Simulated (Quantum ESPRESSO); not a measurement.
# ZnS (F-43m): functionals and potentials for phonons, part 2 of 5

Wanted: the same phonon run on ZnS (F-43m) at several levels.

Quantum ESPRESSO 7.5; DFT LDA, scalar-relativistic, plane waves, PseudoDojo norm-conserving pseudopotentials.

So far. Step 2 (A probe with smearing): A gap of 1.9 eV opens on this mesh, so the crystal is taken as an insulator; the start stands at -4.4 GPa. Step 4 (Self-consistent run for the response): The cell stands at 0.001 GPa, close enough for phonons.

The database entry behind the starting cell differs from later determinations by our own check (about 0.1 % short), so it need not match the best structure at ambient conditions.

## 5. Linear response at Γ

At q = 0 one unit cell holds all displacements; symmetry groups them into irreducible representations that are solved one by one. The response to a field gives ε∞ and the Born charges, which polar modes need.

The input, ph.in:

```
phonons
&INPUTPH
  prefix = 'x'
  outdir = './tmp'
  fildyn = 'g.dyn'
  tr2_ph = 1.0d-18
  epsil  = .true.
/
0.000000000000 0.000000000000 0.000000000000
```

Launch:

```
OMP_NUM_THREADS=1 mpirun -n 4 ph.x -nk 4 -in ph.in > ph.out
```

The program printed:

```text
[banners, grids, parts of the stress and lines that vanish by symmetry left out]
[banner, memory and clock lines left out]
Program PHONON v.7.5

     ./tmp/x.save/

     IMPORTANT: XC functional enforced from input :
     Exchange-correlation= PW
                           (   1   4   0   0   0   0   0)
     Any further DFT definition will be discarded
     Please, verify this is what you really want

     G-vector sticks info

     Reading collected, re-writing distributed wavefunctions in ./tmp/

     Number and degeneracy of irreps per q-point
       N         xq(1)         xq(2)         xq(3)   N irreps
       1   0.000000000   0.000000000   0.000000000       2
        3   3

     Calculation of q =    0.0000000   0.0000000   0.0000000

     phonons

     bravais-lattice index     =            0
     lattice parameter (alat)  =       7.0788  a.u.
     unit-cell volume          =     250.8184 (a.u.)^3
     number of atoms/cell      =            2
     number of atomic types    =            2
     kinetic-energy cut-off    =      84.0000  Ry
     charge density cut-off    =     336.0000  Ry
     convergence threshold     =      1.0E-18
     beta                      =       0.7000
     number of iterations used =            4
     Exchange-correlation= PW
                           (   1   4   0   0   0   0   0)

     celldm(1)=    7.07877  celldm(2)=    0.00000  celldm(3)=    0.00000
     celldm(4)=    0.00000  celldm(5)=    0.00000  celldm(6)=    0.00000

     crystal axes: (cart. coord. in units of alat)
               a(1) = ( -0.7071  0.0000  0.7071 )
               a(2) = (  0.0000  0.7071  0.7071 )
               a(3) = ( -0.7071  0.7071  0.0000 )

     reciprocal axes: (cart. coord. in units 2 pi/alat)
               b(1) = ( -0.7071 -0.7071  0.7071 )
               b(2) = (  0.7071  0.7071  0.7071 )
               b(3) = ( -0.7071  0.7071 -0.7071 )

     Atoms inside the unit cell:

     Cartesian axes

     site n.  atom      mass           positions (alat units)
        1  Zn     65.3800   tau(    1) = (   -0.35355    0.35355    0.35355  )
        2  S      32.0600   tau(    2) = (    0.00000    0.00000    0.00000  )

     Computing dynamical matrix for
                    q = (   0.0000000   0.0000000   0.0000000 )

     25 Sym.Ops. (with q -> -q+G )

     G cutoff =  426.4771  (  26229 G-vectors)     FFT grid: ( 45, 45, 45)
     number of k points=    29
                       cart. coord. in units 2pi/alat
        k(    1) = (   0.0000000   0.0000000   0.0000000), wk =   0.0039062
        k(    2) = (  -0.0883883   0.0883883  -0.0883883), wk =   0.0312500
        k(    3) = (  -0.1767767   0.1767767  -0.1767767), wk =   0.0312500
        [... further k-points left out ...]

     PseudoPot. # 1 for Zn read from file:
     ./pseudo/Zn.upf
     Pseudo is Norm-conserving + core correction, Zval = 20.0
     Using radial grid of 1296 points,  6 beta functions with:
                l(1) =   0
                l(2) =   0
                l(3) =   1
                l(4) =   1
                l(5) =   2
                l(6) =   2

     PseudoPot. # 2 for S  read from file:
     ./pseudo/S.upf
     Pseudo is Norm-conserving + core correction, Zval =  6.0
     Using radial grid of 1132 points,  6 beta functions with:
                l(1) =   0
                l(2) =   0
                l(3) =   1
                l(4) =   1
                l(5) =   2
                l(6) =   2

     Mode symmetry, T_d (-43m)  point group:

     Electric field:
     Dielectric constant
     Born effective charges as d Force / d E

     Atomic displacements:
     There are    2 irreducible representations

     Representation     1      3 modes -  To be done

     Representation     2      3 modes -  To be done

     Alpha used in Ewald sum =   2.8000

     Electric Fields Calculation

      iter #   1   av.it.:   9.2
      thresh= 1.000E-02 alpha_mix =  0.700 |ddv_scf|^2 =  1.327E-07

      iter #   2   av.it.:  17.6
      thresh= 3.643E-05 alpha_mix =  0.700 |ddv_scf|^2 =  1.332E-08

      iter #   3   av.it.:  17.1
      thresh= 1.154E-05 alpha_mix =  0.700 |ddv_scf|^2 =  1.062E-10

      iter #   4   av.it.:  17.7
      thresh= 1.030E-06 alpha_mix =  0.700 |ddv_scf|^2 =  2.952E-12

      iter #   5   av.it.:  17.9
      thresh= 1.718E-07 alpha_mix =  0.700 |ddv_scf|^2 =  1.306E-13

      iter #   6   av.it.:  17.6
      thresh= 3.614E-08 alpha_mix =  0.700 |ddv_scf|^2 =  9.024E-16

      iter #   7   av.it.:  17.7
      thresh= 3.004E-09 alpha_mix =  0.700 |ddv_scf|^2 =  1.639E-17

      iter #   8   av.it.:  18.5
      thresh= 4.048E-10 alpha_mix =  0.700 |ddv_scf|^2 =  6.366E-20

     End of electric fields calculation

          Dielectric constant in cartesian axis

          (       6.348327751      -0.000000000       0.000000000 )
          (      -0.000000000       6.348327751      -0.000000000 )
          (       0.000000000       0.000000000       6.348327751 )

          Effective charges (d Force / dE) in cartesian axis without acoustic sum rule applied (asr)

           atom    1  Zn    Mean Z*:        1.90978
      Ex  (        1.90978       -0.00000        0.00000 )
      Ey  (        0.00000        1.90978        0.00000 )
      Ez  (       -0.00000        0.00000        1.90978 )
           atom    2  S     Mean Z*:       -1.92899
      Ex  (       -1.92899       -0.00000        0.00000 )
      Ey  (       -0.00000       -1.92899       -0.00000 )
      Ez  (        0.00000       -0.00000       -1.92899 )

          Effective charges Sum: Mean:       -0.01922
             -0.01922        0.00000       -0.00000
             -0.00000       -0.01922        0.00000
              0.00000       -0.00000       -0.01922

          Effective charges (d Force / dE) in cartesian axis with asr applied:
           atom    1  Zn    Mean Z*:        1.91938
      E*x (        1.91938       -0.00000       -0.00000 )
      E*y (        0.00000        1.91938        0.00000 )
      E*z (       -0.00000        0.00000        1.91938 )
           atom    2  S     Mean Z*:       -1.91938
      E*x (       -1.91938        0.00000        0.00000 )
      E*y (       -0.00000       -1.91938       -0.00000 )
      E*z (        0.00000       -0.00000       -1.91938 )

     Representation #   1 modes #   1   2   3

     Self-consistent Calculation

      iter #   1   av.it.:   8.7
      thresh= 1.000E-02 alpha_mix =  0.700 |ddv_scf|^2 =  1.126E-07

      iter #   2   av.it.:  17.8
      thresh= 3.355E-05 alpha_mix =  0.700 |ddv_scf|^2 =  1.152E-08

      iter #   3   av.it.:  17.6
      thresh= 1.073E-05 alpha_mix =  0.700 |ddv_scf|^2 =  1.254E-10

      iter #   4   av.it.:  17.0
      thresh= 1.120E-06 alpha_mix =  0.700 |ddv_scf|^2 =  4.102E-13

      iter #   5   av.it.:  18.1
      thresh= 6.404E-08 alpha_mix =  0.700 |ddv_scf|^2 =  2.651E-15

      iter #   6   av.it.:  18.4
      thresh= 5.149E-09 alpha_mix =  0.700 |ddv_scf|^2 =  6.127E-17

[...]
End of self-consistent calculation

     Convergence has been achieved

     Representation #   2 modes #   4   5   6

     Self-consistent Calculation

[...]
iter #   3   av.it.:  18.2
      thresh= 8.695E-05 alpha_mix =  0.700 |ddv_scf|^2 =  2.725E-09

      iter #   4   av.it.:  18.3
      thresh= 5.220E-06 alpha_mix =  0.700 |ddv_scf|^2 =  2.193E-10

      iter #   5   av.it.:  18.4
      thresh= 1.481E-06 alpha_mix =  0.700 |ddv_scf|^2 =  1.200E-12

      iter #   6   av.it.:  19.1
      thresh= 1.096E-07 alpha_mix =  0.700 |ddv_scf|^2 =  3.793E-15

      iter #   7   av.it.:  18.5
      thresh= 6.159E-09 alpha_mix =  0.700 |ddv_scf|^2 =  1.839E-16

      iter #   8   av.it.:  18.7
      thresh= 1.356E-09 alpha_mix =  0.700 |ddv_scf|^2 =  1.854E-18

      iter #   9   av.it.:  18.4
      thresh= 1.362E-10 alpha_mix =  0.700 |ddv_scf|^2 =  1.266E-20

     End of self-consistent calculation

     Convergence has been achieved

     Number of q in the star =    1
     List of q in the star:
          1   0.000000000   0.000000000   0.000000000

          Dielectric constant in cartesian axis

          (       6.348327751      -0.000000000       0.000000000 )
          (      -0.000000000       6.348327751      -0.000000000 )
          (       0.000000000       0.000000000       6.348327751 )

          Effective charges (d Force / dE) in cartesian axis without acoustic sum rule applied (asr)

           atom    1  Zn    Mean Z*:        1.90978
      Ex  (        1.90978       -0.00000        0.00000 )
      Ey  (        0.00000        1.90978        0.00000 )
      Ez  (       -0.00000        0.00000        1.90978 )
           atom    2  S     Mean Z*:       -1.92899
      Ex  (       -1.92899       -0.00000        0.00000 )
      Ey  (       -0.00000       -1.92899       -0.00000 )
      Ez  (        0.00000       -0.00000       -1.92899 )

          Effective charges Sum: Mean:       -0.01922
             -0.01922        0.00000       -0.00000
             -0.00000       -0.01922        0.00000
              0.00000       -0.00000       -0.01922

          Effective charges (d Force / dE) in cartesian axis with asr applied:
           atom    1  Zn    Mean Z*:        1.91938
      E*x (        1.91938       -0.00000       -0.00000 )
      E*y (        0.00000        1.91938        0.00000 )
      E*z (       -0.00000        0.00000        1.91938 )
           atom    2  S     Mean Z*:       -1.91938
      E*x (       -1.91938        0.00000        0.00000 )
      E*y (       -0.00000       -1.91938       -0.00000 )
      E*z (        0.00000       -0.00000       -1.91938 )

     Diagonalizing the dynamical matrix

     q = (    0.000000000   0.000000000   0.000000000 )

 **************************************************************************
     freq (    1) =       0.086034 [THz] =       2.869770 [cm-1]
     freq (    2) =       0.086034 [THz] =       2.869770 [cm-1]
     freq (    3) =       0.086034 [THz] =       2.869770 [cm-1]
     freq (    4) =       8.729472 [THz] =     291.183856 [cm-1]
     freq (    5) =       8.729472 [THz] =     291.183856 [cm-1]
     freq (    6) =       8.729472 [THz] =     291.183856 [cm-1]
 **************************************************************************

     Mode symmetry, T_d (-43m)  point group:

     freq (   1-   3) =          2.9  [cm-1]   --> T_2  G_15 P_4   I+R
     freq (   4-   6) =        291.2  [cm-1]   --> T_2  G_15 P_4   I+R
```

The job ended after 5.2 min (4 MPI ranks of Arm Neoverse V1, shared host; 21 min of CPU time).

Numbers from this step:

```yaml
miss_of_the_charge_sum_rule: 0.01921 e
largest_acoustic_frequency_at_the_zone_centre_before_the_sum_rule: 2.87 cm⁻¹
highest_optical_zone_centre_mode_no_lo_to_term: 291.2 cm⁻¹
lowest_optical_zone_centre_mode: 291.2 cm⁻¹
mean_high_frequency_dielectric_constant: 6.348
largest_born_charge_in_size_third_of_the_trace: 1.929 e
```

Born charge (rows field, columns displacement), before the sum rule (e), principal values of the symmetric part by kind of site:

```
atom  atoms with these values    low  middle   high   mean
 Zn1                        1   1.91    1.91   1.91   1.91
  S2                        1  -1.93   -1.93  -1.93  -1.93
```

In full for Zn1:

```
1.91 0.00 0.00
0.00 1.91 0.00
0.00 0.00 1.91
```

High-frequency dielectric tensor:

```
6.35 0.00 0.00
0.00 6.35 0.00
0.00 0.00 6.35
```

The acoustic modes at Γ come out as far as 2.9 cm⁻¹ from zero, where they should vanish, a small numerical error; the Born charges miss their sum rule by 0.019 e, which is good.

## 6. Zone-centre analysis

A rigid shift of the crystal must cost nothing, but grids and finite bases break this; the acoustic sum rule is imposed before the matrix is diagonalised again. With Born charges the intensities follow, and the static dielectric tensor.

The input, dynmat.in:

```
&INPUT
  fildyn = 'g.dyn'
  asr    = 'simple'
  fileig = 'dynmat.eig'
  lperm  = .true.
/
```

Launch:

```
dynmat.x -in dynmat.in > dynmat.out
```

The program printed:

```text
[banner, memory and clock lines left out]
Program DYNMAT v.7.5

     Reading Dynamical Matrix from file g.dyn
     ...Force constants read
     ...epsilon and Z* read
     A direction for q was not specified:TO-LO splitting will be absent

     Polarizability (A^3 units)
     multiply by 0.359353 for Clausius-Mossotti correction
        15.818702   -0.000000    0.000000
        -0.000000   15.818702    0.000000
         0.000000   -0.000000   15.818702

     IR activities are in (D/A)^2/amu units

# mode   [cm-1]    [THz]      IR
    1      0.00    0.0000    0.0000
    2      0.00    0.0000    0.0000
    3      0.00    0.0000    0.0000
    4    291.18    8.7293    3.9511
    5    291.18    8.7293    3.9511
    6    291.18    8.7293    3.9511

Electronic dielectric permittivity tensor (relative, adimensional)
         6.348328   -0.000000    0.000000
        -0.000000    6.348328    0.000000
         0.000000   -0.000000    6.348328

 ... with zone-center polar mode contributions
         9.022530    0.000000    0.000000
         0.000000    9.022530    0.000000
         0.000000    0.000000    9.022530
```

The job ended after 0.46 s (1 thread).

Numbers from this step:

* mean static dielectric constant: 9.023

Unit eigenvectors of the mass-weighted matrix after the sum rule; no LO-TO term. The modes at Γ (shares of kinetic energy by element, %):

```csv
mode,frequency (cm⁻¹),symmetry,Zn %,S %
1,0.0,acoustic,67,33
2,0.0,acoustic,67,33
3,0.0,acoustic,67,33
4,291.2,T2,33,67
5,291.2,T2,33,67
6,291.2,T2,33,67
```

Displacements in mode 5 (291.2 cm⁻¹), the largest set to 1:
```
Zn1  0.00  0.00 -0.49
S2   0.00  0.00  1.00
```

Degenerate modes summed, no LO-TO term. Lines of the infrared spectrum (strongest = 100):

```
position (cm⁻¹)  lines merged  label  IR intensity, relative
            291             3     T2                     100
```

Static dielectric tensor (ions relaxed, fixed cell):

```
9.02 0.00 0.00
0.00 9.02 0.00
0.00 0.00 9.02
```

The rule moves no optical mode by more than 0.1 cm⁻¹.

## 7. Modes along a direction of q (1 0 0)

A longitudinal polar mode sets up a macroscopic field that stiffens it; the term hangs on the direction from which q goes to zero.

The input, dynmat.in:

```
&INPUT
  fildyn = 'g.dyn'
  asr    = 'simple'
  fileig = 'dynmat.eig'
  q(1)   = 1.0
  q(2)   = 0.0
  q(3)   = 0.0
/
```

Launch:

```
dynmat.x -in dynmat.in > dynmat.out
```

The program printed:

```text
[banner, memory and clock lines left out]
Program DYNMAT v.7.5

     Reading Dynamical Matrix from file g.dyn
     ...Force constants read
     ...epsilon and Z* read

     Polarizability (A^3 units)
     multiply by 0.359353 for Clausius-Mossotti correction
        15.818702   -0.000000    0.000000
        -0.000000   15.818702    0.000000
         0.000000   -0.000000   15.818702

     IR activities are in (D/A)^2/amu units

# mode   [cm-1]    [THz]      IR
    1     -0.00   -0.0000    0.0000
    2      0.00    0.0000    0.0000
    3      0.00    0.0000    0.0000
    4    291.18    8.7293    3.9511
    5    291.18    8.7293    3.9511
    6    347.13   10.4067    3.9511
```

It took 0.45 s on 1 thread.

Numbers from this step:

```yaml
highest_mode_moved_by_the_lo_to_term: 347.1 cm⁻¹
```

Zone-centre frequencies as printed; negative means imaginary. Modes:

```csv
mode,frequency (cm⁻¹)
1,0
2,0
3,0
4,291.2
5,291.2
6,347.1
```

The field moves one mode, from 291 to 347 cm⁻¹; the others stay.

## 8. Relaxation, PBE, PseudoDojo NC

Each level has its own equilibrium cell, and frequencies belong to that cell.

The potential files change with the level, under the same file names as before.

This step: DFT PBE, scalar-relativistic, plane waves, PseudoDojo norm-conserving pseudopotentials (Quantum ESPRESSO 7.5).

The input, relax.in:

```
&CONTROL
  calculation   = 'vc-relax'
  prefix        = 'x'
  outdir        = './tmp'
  pseudo_dir    = './pseudo'
  tprnfor       = .true.
  tstress       = .true.
  forc_conv_thr = 2.0d-05
  etot_conv_thr = 1.0d-07
  nstep         = 40
/
&SYSTEM
  ibrav       = 0
  nat         = 2
  ntyp        = 2
  ecutwfc     = 101
  occupations = 'fixed'
  nbnd        = 15
/
&ELECTRONS
  conv_thr         = 1.0d-11
  mixing_beta      = 0.7
  electron_maxstep = 100
/
&IONS
/
&CELL
  press_conv_thr = 0.2
/
ATOMIC_SPECIES
 Zn     65.3800  Zn.upf
 S      32.0600  S.upf
CELL_PARAMETERS angstrom
    -2.648769944    0.000000000    2.648769944
     0.000000000    2.648769944    2.648769944
    -2.648769944    2.648769944    0.000000000
ATOMIC_POSITIONS crystal
 Zn     0.250000000   0.250000000   0.250000000
 S      0.000000000   0.000000000   0.000000000
K_POINTS automatic
 8 8 8 0 0 0
```

Launch:

```
OMP_NUM_THREADS=1 mpirun -n 4 pw.x -nk 4 -in relax.in > relax.out
```

The program printed:

```text
[banners, grids, parts of the stress and lines that vanish by symmetry left out]
[banner, memory and clock lines left out]
Program PWSCF v.7.5

[...]
kinetic-energy cutoff     =     101.0000  Ry
     charge density cutoff     =     404.0000  Ry
     scf convergence threshold =      1.0E-11
[...]
energy convergence thresh.=      1.0E-07
     force convergence thresh. =      2.0E-05
     press convergence thresh. =      2.0E-01
     Exchange-correlation= PBE
                           (   1   4   3   4   0   0   0)
[...]
24 Sym. Ops. (no inversion) found
[...]
number of k points=    29
[...]
End of self-consistent calculation
[...]
highest occupied, lowest unoccupied level (ev):     8.1997   10.5748
!    total energy              =    -440.20644275 Ry
[...]
convergence has been achieved in  10 iterations
[...]
kinetic-energy cutoff     =     101.0000  Ry
     charge density cutoff     =     404.0000  Ry
     scf convergence threshold =      1.0E-13
[...]
press convergence thresh. =      2.0E-01
     Exchange-correlation= PBE
                           (   1   4   3   4   0   0   0)
[...]
24 Sym. Ops. (no inversion) found
[...]
number of k points=    29
[...]
End of self-consistent calculation
[...]
highest occupied, lowest unoccupied level (ev):     6.9540    8.9619
!    total energy              =    -440.21124134 Ry
[...]
convergence has been achieved in  12 iterations
[...]
atom    1 type  1   force =    -0.00000000    0.00000000    0.00000000
     atom    2 type  2   force =    -0.00000000   -0.00000000    0.00000000
     Total force =     0.000000     Total SCF correction =     0.000000
[...]
total   stress  (Ry/bohr**3)                   (kbar)     P=        0.02
[...]
XML data file, charge density, pseudopotentials, collected wavefunctions
```

Run time: 57 s. Hardware: 4 MPI ranks; 3.8 min of CPU time.

Relaxation path:

| step | energy less that of the first step (eV) | largest force (eV/Å) | pressure (GPa) | volume (Å³) |
| --- | --- | --- | --- | --- |
| 1 | 0.0000 | 0.0000 | 6.92 | 37.17 |
| 2 | -0.0437 | 0.0000 | 3.74 | 38.49 |
| 3 | -0.0642 | 0.0000 | 0.77 | 39.99 |
| 4 | -0.0652 | 0.0000 | 0.06 | 40.39 |
| 5 | -0.0653 | 0.0000 | 0.00 | 40.43 |
| 6 | -0.0653 | 0.0000 | 0.00 | 40.43 |
| 7 | -0.0653 | 0.0000 | 0.00 | 40.43 |

| conventional cell, symmetrised | before | after | change |
| --- | --- | --- | --- |
| a (Å) | 5.298 | 5.448 | +2.8 % |
| b (Å) | 5.298 | 5.448 | +2.8 % |
| c (Å) | 5.298 | 5.448 | +2.8 % |
| volume (Å³/atom) | 18.58 | 20.21 | +8.8 % |

Final coordinates:

```
Zn S
1.0
    -2.72403    0.00000    2.72403
     0.00000    2.72403    2.72403
    -2.72403    2.72403    0.00000
Zn S
1 1
Direct
  0.25000 0.25000 0.25000
  0.00000 0.00000 0.00000
```

This step gave:

* volume per atom: 20.21 Å³
* pressure: 0.002 GPa
* gap on the k-mesh: 2.008 eV

The volume changes by +8.8 % from the cell with which this run began.

## 9. Ground state, PBE, PseudoDojo NC

The input, scf.in:

```
&CONTROL
  calculation = 'scf'
  prefix      = 'x'
  outdir      = './tmp'
  pseudo_dir  = './pseudo'
  tprnfor     = .true.
  tstress     = .true.
/
&SYSTEM
  ibrav       = 0
  nat         = 2
  ntyp        = 2
  ecutwfc     = 84.0
  occupations = 'fixed'
  nbnd        = 15
/
&ELECTRONS
  conv_thr         = 1.0d-12
  mixing_beta      = 0.7
  electron_maxstep = 100
/
ATOMIC_SPECIES
 Zn     65.3800  Zn.upf
 S      32.0600  S.upf
CELL_PARAMETERS angstrom
    -2.724032093    0.000000000    2.724032093
     0.000000000    2.724032093    2.724032093
    -2.724032093    2.724032093    0.000000000
ATOMIC_POSITIONS crystal
 Zn     0.250000000   0.250000000   0.250000000
 S      0.000000000   0.000000000   0.000000000
K_POINTS automatic
 8 8 8 0 0 0
```

Launch:

```
OMP_NUM_THREADS=1 mpirun -n 4 pw.x -nk 4 -in scf.in > scf.out
```

The program printed:

```text
[banners, grids, parts of the stress and lines that vanish by symmetry left out]
[banner, memory and clock lines left out]
Program PWSCF v.7.5

[...]
kinetic-energy cutoff     =      84.0000  Ry
     charge density cutoff     =     336.0000  Ry
     scf convergence threshold =      1.0E-12
[...]
Exchange-correlation= PBE
                           (   1   4   3   4   0   0   0)
[...]
24 Sym. Ops. (no inversion) found
[...]
number of k points=    29
[...]
End of self-consistent calculation
[...]
highest occupied, lowest unoccupied level (ev):     6.9540    8.9620
!    total energy              =    -440.21122550 Ry
[...]
convergence has been achieved in  11 iterations
[...]
atom    1 type  1   force =    -0.00000000    0.00000000    0.00000000
     atom    2 type  2   force =     0.00000000    0.00000000   -0.00000000
     Total force =     0.000000     Total SCF correction =     0.000000
[...]
total   stress  (Ry/bohr**3)                   (kbar)     P=        0.01
[...]
XML data file, charge density, pseudopotentials, collected wavefunctions
```

The job ended after 11 s (4 MPI ranks; 44 s of CPU time).

Numbers from this step:

* pressure: 0.001 GPa

(Continued in part 3 of 5.)

[Host names and launcher messages were left out of these logs when they were recorded.]

[Logs are printed without paths, hosts, clocks, repeated set-up lines and the standing remarks that a program may print on its own settings, such as how far it seeks lower states.]

[Hosts, paths, dates, database ids (printed as entryN), source tags and the programs' standing remarks are cut or masked in the printed files.]
